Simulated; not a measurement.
# Optical spectrum of TiI2 (model structure), level by level

Settings are changed, step by step, from a base run on TiI2 (model structure). The cell was made here by substitution or stacking, whether or not such a phase is known.

Calculated with an electronic-structure code; DFT, PBE, plane-wave PAW, default files, scalar-relativistic, independent-particle optical response without local fields.

### Step 1. The starting structure

The cell holds 3 atoms: 2 I and 1 Ti. Its edges and angles: a = 3.939 Å, b = 3.939 Å, c = 30.847 Å, α = 90.0°, β = 90.0°, γ = 120.0°. All Br replaced by I in a single layer of TiBr2. Vacuum lies along c. The height across the vacuum is the one that the program set for its solve, not the one typed.

### Step 2. Relaxation

Spectra hang on bond lengths, so the cell is first brought to its minimum.

This step: DFT, PBE, plane-wave PAW, default files, scalar-relativistic, relaxation.

input.yaml reads:

```yaml
crystal:
  lattice:
    - [3.9392795, 0.0, 0.0]
    - [-1.96963975, 3.41151612, 0.0]
    - [0.0, 0.0, 19.246]
  atoms:
    - { symbol: I, position: [0.0, 0.0, 0.59153936] }
    - { symbol: I, position: [0.66666667, 0.33333333, 0.40846064] }
    - { symbol: Ti, position: [0.33333333, 0.66666667, 0.5] }
  periodic: [true, true, false]
kpoints:
  mp_grid: { grid: [8, 8, 1] }
scf:
  occupations: { method: fermi_dirac, width: 0.05 }
hamiltonian:
  xc: pbe
  pseudopotentials: { kind: paw }
output:
  forces: true
  stress: true
relax:
  f_tol: 0.02
  max_steps: 50
  cell: {}
```

Started as:

```console
dft run input.yaml --threads 4 --pin off --max-ram 8192MiB --backend cpu --events-out ev --progress --plain --runs-dir out
```

Numbers of over 12 decimals in the logs are rounded to 6 here.

Output:

```text
[...]
F+E_penalty+E_count = -17527.30631231 eV   max|allowed force component| = 3.039e-3 eV/Å   (the final SCF, on the basis selected at the relaxed cell)
  cell:  # Å, volume = 396.5741 Å³
    - [3.852919, 0, 0]
    - [-1.926460, 3.336726, 0]
    - [0, 0, 30.84706609024]
  atoms:
    - { symbol: I, position: [0, 0, 0.369107] }
    - { symbol: I, position: [0.666667, 0.333333, 0.254810] }
    - { symbol: Ti, position: [0.333333, 0.666667, 0.311958] }
[key lines of the parts left out:]
SCF converged after 7 iterations
Free energy (F): -17527.306312 eV
Fermi energy:    -3.499814 eV
P = ½ c Tr σ = -0.0082 N/m
```

Run time: 8.3 s. Hardware: 4 threads of Intel Xeon Platinum 8488C (Sapphire Rapids), shared host; peak memory 0.89 GiB; 30 s of CPU time.

With the open boundary the program solves in a cell lengthened to 30.8 Å along the normal; volumes below are of that cell.

The steps of the relaxation:

```csv
step,energy less that of the first step (eV),largest force component (eV/Å),volume (Å³)
1,0.0000,0.2244,414.55
2,-0.0156,0.1569,406.86
3,-0.0234,0.0266,401.86
4,-0.0251,0.0031,396.57
5*,-0.0247,0.0030,396.57
```

Relaxation steps marked * repeat the geometry before them on a plane-wave basis chosen anew for their cell, so energy and pressure can jump there.

Forces are held to the 12 operations that the run works with; a distortion that breaks them can't arise in this run.

```csv
cell as run,before,after,change
a (Å),3.939,3.853,-2.2 %
b (Å),3.939,3.853,-2.2 %
```

The relaxed structure:

```
I Ti
1.0
     3.85292    0.00000    0.00000
    -1.92646    3.33673    0.00000
     0.00000    0.00000   30.84707
I Ti
2 1
Direct
  0.00000 0.00000 0.36911
  0.66667 0.33333 0.25481
  0.33333 0.66667 0.31196
```

The relaxation ends with a largest force component of 0.0030 eV/Å.

### Step 3. Spectrum

With the density converged, the vertical transitions are summed over the zone.

This step: DFT, PBE, plane-wave PAW, default files, scalar-relativistic, independent-particle optical response without local fields.

input.yaml reads:

```yaml
crystal:
  lattice:
    - [3.8529192604, 0.0, 0.0]
    - [-1.9264596302, 3.3367259583, 0.0]
    - [0.0, 0.0, 18.53]
  atoms:
    - { symbol: I, position: [0.0, 0.0, 0.5951351684] }
    - { symbol: I, position: [0.6666666667, 0.3333333333, 0.4048648316] }
    - { symbol: Ti, position: [0.3333333333, 0.6666666667, 0.5] }
kpoints:
  mp_grid: { grid: [11, 11, 1] }
scf:
  occupations: { method: fermi_dirac, width: 0.05 }
hamiltonian:
  xc: pbe
  pseudopotentials: { kind: paw }
output:
  optics:
    e_range: [0, 20]
    de: 0.05
    sigma: 0.05
    drude_damping: 0.1
    nscf_kmesh: { grid: [18, 18, 1] }
    bands: { spectra_wanted_up_to: 20 }
```

Output:

```text
[...]
Crystal: 3 atoms, lattice volume = 238.224 Å³
Basis set: ecut = 420 eV, 4669 PW (Γ)
Bands: 28, of which v1, the nominal top of the filled ones, is band 23 counted from 1 (22 counted from 0)
[...]
k-points: 16 of 121
[...]
SCF 1 converged in 10 iterations: F = -17527.310954 eV  dr2 = 3.03e-12
[...]
SCF converged after 10 iterations
Free energy (F): -17527.310954 eV
[...]
Fermi energy:    1.569496 eV
[...]
(head of the table of spectra)
# intraband_term = drude
# n_periodic_directions = 2
# eps1_interband_at_0(xx yy zz xy xz yz) = 183.877395 183.877395 3.014301 -0.000000 0.000000 -0.000000
# eps1_interband_at_0_completed(xx yy zz) = 183.891674 183.891674 3.028789
# k_sum = mesh_cells
# eps2_relative_error = 0.0014
# drude_weight_relative_error = 0.0038
# eps1_interband_at_0_relative_error = 0.0088
# f_sum_interband_n_eff(xx yy zz) = 33.914871 33.914871 34.619449
# f_sum_interband_n_eff_momentum_only(xx yy zz) = 17.855943 17.855943 18.551323
# fermi_ev = 1.575064
# fermi_mp_grid = 18 18 1
# fermi_mp_shift = 0 0 0
# occupation_method = fermi_dirac
# smearing_width_ev = 5e-2
# drude_damping_ev = 1e-1
# drude_plasma_energy_squared_ev2(xx yy zz xy xz yz) = 4.746437 4.746437 0.000000 0.000000 0.000000 0.000000
# drude_plasma_energy_ev(xx yy zz) = 2.178632 2.178632 0.000000
# f_sum_intraband_n_eff(xx yy zz) = 0.820047 0.820047 0.000000
# f_sum_n_eff(xx yy zz) = 34.734918 34.734918 34.619449 of n_electrons = 46.000000
```

Run time: 46 s. Hardware: 4 threads; peak memory 1.8 GiB.

Numbers from this step:

| Item | Value |
| --- | --- |
| strongest absorbance peak | 9.309 eV |
| peak absorbance | 22.44 % |
| bands summed | 117 |
| spectra valid up to | 27.40 eV |
| program's estimate of the k-sum error in Im epsilon | 0.14 % |
| electrons in the f-sum | 34.73 |

The absorbance of the free sheet, E ∥ x or y has structure finer than the step of the table below, so its rows give means over 0.5 eV, whole bins alone (the curve runs from 0.3 to 20 eV). Peaks (eV: height): 4.50: 16.3, 4.70: 16.6, 6.20: 11.7, 8.00: 18.8, 9.30: 22.4, 10.05: 15.7, 10.75: 12.8.

The absorbance of the free sheet, E ∥ x or y by photon energy; means over each step:

```csv
photon energy (eV),"absorbance of the free sheet, E ∥ x or y (%)"
1.0,1.04
1.5,1.03
2.0,0.723
2.5,0.825
3.0,0.585
3.5,2.87
4.0,6.16
4.5,12.0
5.0,11.3
5.5,8.97
6.0,7.98
6.5,9.15
7.0,14.3
7.5,14.7
8.0,16.0
8.5,13.4
9.0,14.3
9.5,15.1
10.0,12.2
10.5,11.2
11.0,9.28
11.5,7.61
12.0,6.42
12.5,5.62
13.0,4.93
13.5,4.21
14.0,3.68
14.5,3.75
15.0,4.11
15.5,3.34
16.0,2.71
16.5,2.44
17.0,2.15
17.5,1.96
18.0,1.88
18.5,1.71
19.0,1.67
19.5,1.44
```

### Step 4. Line width, 0.3 eV

Only the lines' width or shape changes, not the transitions.

Changes to input.yaml since step 3:

```diff
@@ -20,3 +20,3 @@
     de: 0.05
-    sigma: 0.05
+    sigma: 0.3
     drude_damping: 0.1
```

Output:

```text
[...]
Crystal: 3 atoms, lattice volume = 238.224 Å³
Basis set: ecut = 420 eV, 4669 PW (Γ)
Bands: 28, of which v1, the nominal top of the filled ones, is band 23 counted from 1 (22 counted from 0)
[...]
k-points: 16 of 121
[...]
SCF 1 converged in 10 iterations: F = -17527.310954 eV  dr2 = 3.03e-12
[...]
SCF converged after 10 iterations
Free energy (F): -17527.310954 eV
[...]
Fermi energy:    1.569496 eV
[...]
(head of the table of spectra)
# intraband_term = drude
# n_periodic_directions = 2
[...]
# eps1_interband_at_0_completed(xx yy zz) = 38.881801 38.881801 3.030248
# k_sum = mesh_cells
# eps2_relative_error = 0.0003
# drude_weight_relative_error = 0.0039
# eps1_interband_at_0_relative_error = 0.0050
# f_sum_interband_n_eff(xx yy zz) = 34.929536 34.929536 35.624051
# f_sum_interband_n_eff_momentum_only(xx yy zz) = 17.952488 17.952488 18.675279
# fermi_ev = 1.575059
# fermi_mp_grid = 18 18 1
# fermi_mp_shift = 0 0 0
# occupation_method = fermi_dirac
# smearing_width_ev = 5e-2
# drude_damping_ev = 1e-1
[...]
# drude_plasma_energy_ev(xx yy zz) = 2.178605 2.178605 0.000000
# f_sum_intraband_n_eff(xx yy zz) = 0.820027 0.820027 0.000000
# f_sum_n_eff(xx yy zz) = 35.749563 35.749563 35.624051 of n_electrons = 46.000000
```

It took 47 s on 4 threads; peak memory 1.8 GiB.

This step gave:

- strongest absorbance peak: 9.274 eV
- peak absorbance: 16.27 %
- bands summed: 122
- spectra valid up to: 27.79 eV
- program's estimate of the k-sum error in Im epsilon: 0.03 %
- electrons in the f-sum: 35.75

The absorbance of the free sheet has structure finer than the step of the table below, so its rows give means over 0.5 eV, whole bins alone (the curve runs from 0.3 to 20 eV). Peaks (eV: height): base run 4.50: 16.3, 4.70: 16.6, 6.20: 11.7, 8.00: 18.8, 9.30: 22.4, 10.05: 15.7, 10.75: 12.8; line width, 0.3 eV 4.70: 13.2, 8.00: 15.7, 9.25: 16.2.

The runs together. Table of absorbance of the free sheet by photon energy; means over each step:

```csv
photon energy (eV),base run (%),"line width, 0.3 eV (%)"
1.0,1.04,1.24
1.5,1.03,0.996
2.0,0.723,0.742
2.5,0.825,0.791
3.0,0.585,0.743
3.5,2.87,2.87
4.0,6.16,6.35
4.5,12.0,11.3
5.0,11.3,11.7
5.5,8.97,8.97
6.0,7.98,8.34
6.5,9.15,9.74
7.0,14.3,13.6
7.5,14.7,14.9
8.0,16.0,15.4
8.5,13.4,13.9
9.0,14.3,14.9
9.5,15.1,14.7
10.0,12.2,12.1
10.5,11.2,11.3
11.0,9.28,9.40
11.5,7.61,7.58
12.0,6.42,6.54
12.5,5.62,5.61
13.0,4.93,4.92
13.5,4.21,4.25
14.0,3.68,3.75
14.5,3.75,3.79
15.0,4.11,3.97
15.5,3.34,3.38
16.0,2.71,2.74
16.5,2.44,2.46
17.0,2.15,2.17
17.5,1.96,1.95
18.0,1.88,1.86
18.5,1.71,1.75
19.0,1.67,1.64
19.5,1.44,1.45
```

The strongest peak goes from 9.31 to 9.27 eV, at about the same cost.

### Step 5. Another setting tried

In this try the input is made faulty on purpose, to show what that does.

Changes to input.yaml since step 4:

```diff
@@ -13,2 +13,3 @@
   occupations: { method: fermi_dirac, width: 0.05 }
+  max_iter: 60
 hamiltonian:
@@ -19,4 +20,4 @@
     e_range: [0, 20]
-    de: 0.05
-    sigma: 0.3
+    de: 0.5
+    sigma: 0.05
     drude_damping: 0.1
```

Output:

```text
[...]
Crystal: 3 atoms, lattice volume = 238.224 Å³
Basis set: ecut = 420 eV, 4669 PW (Γ)
Bands: 28, of which v1, the nominal top of the filled ones, is band 23 counted from 1 (22 counted from 0)
Symmetry: 12 space group operations
[...]
k-points: 16 of 121
[...]
SCF iter   1: F=—  HF=-17527.317948 eV  |F-HF|=—  |Δ(HF+E_count)|=         —  Δρ=1.90e-3  dr2=4.49e-2  ethr=1.77e-3  ⟨swp⟩=11.1  Hψ=2528  notcnv=0
[...]
SCF iter  10: F=-17527.310954 eV  HF=-17527.310954 eV  |F-HF|=0.00e0  |Δ(HF+E_count)|=  1.67e-10  Δρ=4.44e-8  dr2=3.03e-12  ethr=1.00e-12  ⟨swp⟩=3.8  Hψ=1714  notcnv=0
SCF 1 converged in 10 iterations: F = -17527.310954 eV  dr2 = 3.03e-12
[...]
NSCF: frozen V_eff on 37 k-points
WARN: output.optics: on 1 of the rows wanted, those up to 20.000 eV, the energy-loss function is not bounded in the bands left out, and is left empty along some axis. In full: what the bands over the 117 summed would add to eps1, eps2 and the energy-loss function is held between a lower and an upper bound (10 Lanczos steps). eps1, eps2 and their loss function (loss_summed_bands) are given on every row as the summed b [...]
SCF converged after 10 iterations
Free energy (F): -17527.310954 eV
[...]
Internal energy: -17527.285901 eV  (E = F + TS)
E sigma→0 (E₀):  -17527.298427 eV
Entropy (-TS):   -0.025053 eV (-8.351 meV/atom)
Fermi energy:    1.569496 eV
[...]
--- Band table (eV; the first three rows and the last of 16) ---
  k-point 0: bands = [... 19 lower, -1.7429, -0.5258, -0.5258, 1.3842, 1.4593, 1.4593, 3.0046, 3.0046, ... 1 higher]
  k-point 1: bands = [... 19 lower, -1.7624, -1.0670, -0.6909, 1.3724, 1.5806, 1.5899, 2.7844, 2.9723, ... 1 higher]
  k-point 2: bands = [... 19 lower, -1.8650, -1.8221, -1.0408, 1.2190, 1.8200, 1.8332, 2.6067, 2.9420, ... 1 higher]
  k-point 15: bands = [... 19 lower, -3.0809, -2.5907, -2.5484, 1.7407, 2.0753, 2.1354, 2.8477, 3.1525, ... 1 higher]
```

Elapsed: 48 s, on 4 threads; peak memory 1.8 GiB.

The run finished. A setting was moved off its sound value on purpose, so it serves as a test and not as the result.

The fault put into the input: rows far coarser than the lines (output.optics.de = 0.5).

The cure is to go back to the base run's input.

The strongest peak, at 9.31 eV before, now lies at 7.99 eV, at about the same cost.

The runs together. The absorbance of the free sheet by photon energy; read off at these points:

```csv
photon energy (eV),sound run (%),this run (%)
1.0,0.912,0.912
2.0,0.740,0.740
3.0,0.564,0.564
4.0,6.33,6.33
4.5,16.3,16.3
4.7,16.6,14.1
5.0,10.8,10.8
6.0,7.10,7.10
7.0,16.3,16.3
8.0,18.8,18.8
9.0,12.7,12.7
9.3,22.4,12.9
10.0,14.4,14.4
11.0,8.77,8.77
12.0,6.47,6.47
13.0,5.12,5.12
14.0,3.47,3.47
15.0,4.01,4.01
16.0,2.60,2.60
17.0,2.09,2.09
18.0,1.93,1.93
19.0,1.69,1.69
20.0,1.29,1.29
```

### Step 6. Coarser mesh, 9×9×1

The spectrum is a sum over the zone, so the mesh is the first thing to converge.

input.yaml, the sections that differ from step 5:

```yaml
scf:
  occupations: { method: fermi_dirac, width: 0.05 }
output:
  optics:
    e_range: [0, 20]
    de: 0.05
    sigma: 0.05
    drude_damping: 0.1
    nscf_kmesh: { grid: [9, 9, 1] }
    bands: { spectra_wanted_up_to: 20 }
# crystal, kpoints, hamiltonian: as in step 5
```

Output:

```text
[...]
Crystal: 3 atoms, lattice volume = 238.224 Å³
Basis set: ecut = 420 eV, 4669 PW (Γ)
Bands: 28, of which v1, the nominal top of the filled ones, is band 23 counted from 1 (22 counted from 0)
[...]
k-points: 16 of 121
[...]
SCF 1 converged in 10 iterations: F = -17527.310954 eV  dr2 = 3.03e-12
[...]
SCF converged after 10 iterations
Free energy (F): -17527.310954 eV
[...]
Fermi energy:    1.569496 eV
[...]
(head of the table of spectra)
# intraband_term = drude
# n_periodic_directions = 2
[...]
# eps1_interband_at_0_completed(xx yy zz) = 183.952207 183.952207 3.034913
# k_sum = mesh_cells
# eps2_relative_error = 0.0077
# drude_weight_relative_error = 0.0061
# eps1_interband_at_0_relative_error = 0.0172
# f_sum_interband_n_eff(xx yy zz) = 33.949161 33.949161 34.650048
# f_sum_interband_n_eff_momentum_only(xx yy zz) = 17.856268 17.856268 18.553097
# fermi_ev = 1.575041
# fermi_mp_grid = 9 9 1
# fermi_mp_shift = 0 0 0
# occupation_method = fermi_dirac
# smearing_width_ev = 5e-2
# drude_damping_ev = 1e-1
[...]
# drude_plasma_energy_ev(xx yy zz) = 2.179377 2.179377 0.000000
# f_sum_intraband_n_eff(xx yy zz) = 0.820608 0.820608 0.000000
# f_sum_n_eff(xx yy zz) = 34.769769 34.769769 34.650048 of n_electrons = 46.000000
```

The job ended after 21 s (4 threads; peak memory 1.3 GiB).

This step gave:

- strongest absorbance peak: 9.308 eV
- peak absorbance: 22.44 %
- bands summed: 117
- spectra valid up to: 27.39 eV
- program's estimate of the k-sum error in Im epsilon: 0.77 %
- electrons in the f-sum: 34.77

The absorbance of the free sheet has structure finer than the step of the table below, so its rows give means over 1 eV, whole bins alone (the curve runs from 0.3 to 20 eV). Peaks (eV: height): base run 4.5: 16.3, 4.7: 16.6, 6.2: 11.7, 8.0: 18.8, 9.3: 22.4, 10.1: 15.7, 10.8: 12.8; coarser mesh, 9×9×1 4.5: 16.3, 4.7: 16.6, 6.2: 11.7, 8.0: 18.8, 9.3: 22.4, 10.1: 15.6, 10.8: 12.8.

The runs together. The absorbance of the free sheet by photon energy; means over each step:

```csv
photon energy (eV),base run (%),"coarser mesh, 9×9×1 (%)"
1,1.29,1.29
2,0.734,0.734
3,0.786,0.786
4,6.51,6.51
5,11.9,11.9
6,8.51,8.50
7,12.9,12.9
8,14.8,14.8
9,15.1,15.1
10,11.8,11.8
11,9.49,9.49
12,6.61,6.61
13,4.89,4.89
14,3.80,3.80
15,3.90,3.90
16,2.75,2.75
17,2.19,2.19
18,1.85,1.85
19,1.62,1.62
```

The strongest peak stays at 9.31 eV, in 46 % of the base run's time.

[end of part 1 of 2]

[Logs are printed without paths, hosts, clocks, repeated set-up lines and the standing remarks that a program may print on its own settings, such as how far it seeks lower states.]

[Hosts, paths, dates, database ids (printed as entryN), source tags and the programs' standing remarks are cut or masked in the printed files.]
